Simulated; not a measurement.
# Mn3Si: which magnetic order is lowest, part 2 of 2

Aim: find out whether Mn3Si carries moments, and which collinear order costs least.

Plane-wave spin-polarised DFT; first run at PBE; each input names its own settings.

So far, largest site moment (μB): step 2 (order 1, typed as ferro +++) 2.59; step 3 (order 2, typed as antiferro q=(0,1/2,1/2) +−+−+−) 2.22; step 4 (start 3: antiferro q=(0,1/2,1/2) +−+−−+) 2.22; step 5 (order 4, typed as antiferro q=(0,0,1/2) +−+−−+) 2.31.

### 6. Order 5, typed as antiferro q=(0,0,1/2) +−+−+−

Level of this step: PBE; plane-wave spin-polarised DFT, collinear, PAW, self-consistent single point; PAW set soft_1.

The cell is doubled to 8 atoms to hold this order.

input.yaml reads:

```yaml
crystal:
  lattice:
    - [0.0, 2.861, 2.861]
    - [2.861, 0.0, 2.861]
    - [5.722, 5.722, 0.0]
  atoms:
    - { symbol: Mn, position: [0.5, 0.5, 0.25], spin: 3.5 }
    - { symbol: Mn, position: [0.5, 0.5, 0.75], spin: -3.5 }
    - { symbol: Mn, position: [0.25, 0.25, 0.125], spin: 3.5 }
    - { symbol: Mn, position: [0.25, 0.25, 0.625], spin: -3.5 }
    - { symbol: Mn, position: [0.75, 0.75, 0.375], spin: 3.5 }
    - { symbol: Mn, position: [0.75, 0.75, 0.875], spin: -3.5 }
    - { symbol: Si, position: [0.0, 0.0, 0.0] }
    - { symbol: Si, position: [0.0, 0.0, 0.5] }
magnetization:
  spin_polarized: true
kpoints:
  mp_grid: { grid: [10, 10, 5] }
hamiltonian:
  xc: pbe
  pseudopotentials: { kind: paw, paw: { folder: soft_1 } }
scf:
  occupations: { method: fermi_dirac, width: 0.05 }
  lower_state_search: "off"
checkpoint:
  write: ground.run
  compress: false
  write_wavefunctions: false
  write_every: 100000
```

Run with:

```sh
$ dft run input.yaml --threads 4 --pin off --max-ram 8192MiB --backend cpu --events-out ev --progress --plain --runs-dir out
```

Numbers of over 12 decimals in the logs are rounded to 6 here.

Log:

```text
[...]
Crystal: 8 atoms, lattice volume = 93.673 Å³
Basis set: ecut = 420 eV, 1853 PW (Γ)
Bands: 72, of which v1, the nominal top of the filled ones, is band 49 counted from 1 (48 counted from 0)
Symmetry: 12 space group operations
[...]
k-points: 58 of 500
[...]
Starting moments: Σ|m| = 21 μB on 6 of 8 sites
[...]
Per-site moments (μB) at R_I (Å): [(2.310370, 1.022051), (-2.310370, 1.022051), (-0.562268, 1.022051), (0.562268, 1.022051), (-0.562268, 1.022051), (0.562268, 1.022051), (1.6340417125479304e-18, 1.022051), (-2.3503841237084406e-18, 1.022051)]
Free energy (F): -24667.054421 eV
[...]
Internal energy: -24666.990383 eV  (E = F + TS)
E sigma→0 (E₀):  -24667.022402 eV
Entropy (-TS):   -0.064039 eV (-8.005 meV/atom)
Fermi energy:    17.008889 eV
[...]
[key lines of the parts left out:]
SCF converged after 20 iterations
Magnetization: 0.0000 μB (49.0000 up, 49.0000 down)
```

Elapsed: 14 s, on 4 threads of Intel Xeon Platinum 8488C (Sapphire Rapids), shared host; peak memory 0.8 GiB.

The run ends antiferromagnetic, with moments up to 2.31 μB; some typed moments turned over, 10.2 meV an atom above the first run in free energy.

### 7. Order 6, typed as antiferro q=(0,0,1/2) +−−+−+

The cell is doubled to 8 atoms to hold this order.

input.yaml, the sections that differ from step 6:

```yaml
crystal:
  lattice:
    - [0.0, 2.861, 2.861]
    - [2.861, 0.0, 2.861]
    - [5.722, 5.722, 0.0]
  atoms:
    - { symbol: Mn, position: [0.5, 0.5, 0.25], spin: 3.5 }
    - { symbol: Mn, position: [0.5, 0.5, 0.75], spin: -3.5 }
    - { symbol: Mn, position: [0.25, 0.25, 0.125], spin: -3.5 }
    - { symbol: Mn, position: [0.25, 0.25, 0.625], spin: 3.5 }
    - { symbol: Mn, position: [0.75, 0.75, 0.375], spin: -3.5 }
    - { symbol: Mn, position: [0.75, 0.75, 0.875], spin: 3.5 }
    - { symbol: Si, position: [0.0, 0.0, 0.0] }
    - { symbol: Si, position: [0.0, 0.0, 0.5] }
# magnetization, kpoints, hamiltonian, scf, checkpoint: as in step 6
```

Log:

```text
[...]
Crystal: 8 atoms, lattice volume = 93.673 Å³
Basis set: ecut = 420 eV, 1853 PW (Γ)
Bands: 72, of which v1, the nominal top of the filled ones, is band 49 counted from 1 (48 counted from 0)
Symmetry: 12 space group operations
[...]
k-points: 58 of 500
[...]
Starting moments: Σ|m| = 21 μB on 6 of 8 sites
[...]
Per-site moments (μB) at R_I (Å): [(2.310316, 1.022051), (-2.310316, 1.022051), (-0.562220, 1.022051), (0.562220, 1.022051), (-0.562220, 1.022051), (0.562220, 1.022051), (-2.3151071931255957e-17, 1.022051), (2.243475971259656e-17, 1.022051)]
Free energy (F): -24667.054421 eV
[...]
Internal energy: -24666.990379 eV  (E = F + TS)
E sigma→0 (E₀):  -24667.022400 eV
Entropy (-TS):   -0.064042 eV (-8.005 meV/atom)
Fermi energy:    17.008794 eV
[...]
[key lines of the parts left out:]
SCF converged after 15 iterations
Magnetization: 0.0000 μB (49.0000 up, 49.0000 down)
```

The job ended after 12 s (4 threads; peak memory 0.81 GiB).

The run ends antiferromagnetic, with moments up to 2.31 μB, 10.2 meV an atom above the first run in free energy.

### 8. The states side by side

Lowest of the starts tried; no proof of the ground state; «order kept» is no where a typed moment turned over or fell under 0.15 μB. Ranking, by row:

```
                   typed order        final state  order kept  energy over the lowest (meV an atom)  energy (meV a magnetic atom)  largest moment (μB)  net moment (μB a cell)  atoms
                     ferro +++      ferrimagnetic          no                                     0                             0                2.589                   1.006      4
  antiferro q=(0,0,1/2) +-+-+-  antiferromagnetic          no                                 10.22                         13.62                 2.31                       0      8
  antiferro q=(0,0,1/2) +-+--+  antiferromagnetic          no                                 10.22                         13.62                 2.31                       0      8
  antiferro q=(0,0,1/2) +--+-+  antiferromagnetic         yes                                 10.22                         13.62                 2.31                       0      8
antiferro q=(0,1/2,1/2) +-+-+-  antiferromagnetic          no                                 18.58                         24.77                2.218                       0      8
antiferro q=(0,1/2,1/2) +-+--+  antiferromagnetic          no                                 18.58                         24.77                2.218                       0      8
```

### 9. Summary of results

```json
{
 "lowest state found": "ferrimagnetic (typed ferro +++)",
 "largest site moment in that state": "2.59 μB",
 "net moment a cell in that state": "1.01 μB",
 "next state": "antiferromagnetic, 13.6 meV a magnetic atom higher"
}
```

Of the runs that finished, the ferrimagnetic state from the start «ferro +++» lies lowest, with moments up to 2.59 μB, 14 meV a magnetic atom below the next, an antiferromagnetic state. 5 of 6 starts lost or turned typed moments, so their energies belong to the state reached, not the one typed. A coupling run on the lowest state with moments reads a negative rotation (-84 meV a cell at q = (0.00, 0.00, -0.50) of its cell, a point of a coarse mesh), so another order, collinear or not, may lie lower; for orders in the ranking the self-consistent energies outweigh this reading.

**Limits.** Only free energies at a smearing of 0.05 eV are compared; with states at the Fermi level the differences shift at zero width. Only 3 distinct end states were reached, which is no proof of the ground state: further patterns and wavevectors are not in the ranking. The cell is a database entry; whether it is the phase that this substance takes at low temperature was not checked, so the results belong to this structure alone. The program's own search for lower states was off in the run that this rests on.

[Logs and program files are shortened in this print: banners, set-up blocks, solver, clock and traceback lines can be left out without a mark of their own.]

[Logs are printed without paths, hosts, clocks, repeated set-up lines and the standing remarks that a program may print on its own settings, such as how far it seeks lower states.]

[Hosts, paths, dates, database ids (printed as entryN), source tags and the programs' standing remarks are cut or masked in the printed files.]

[Where a cell is said to come from a database of computed structures, the database is the Materials Project.]
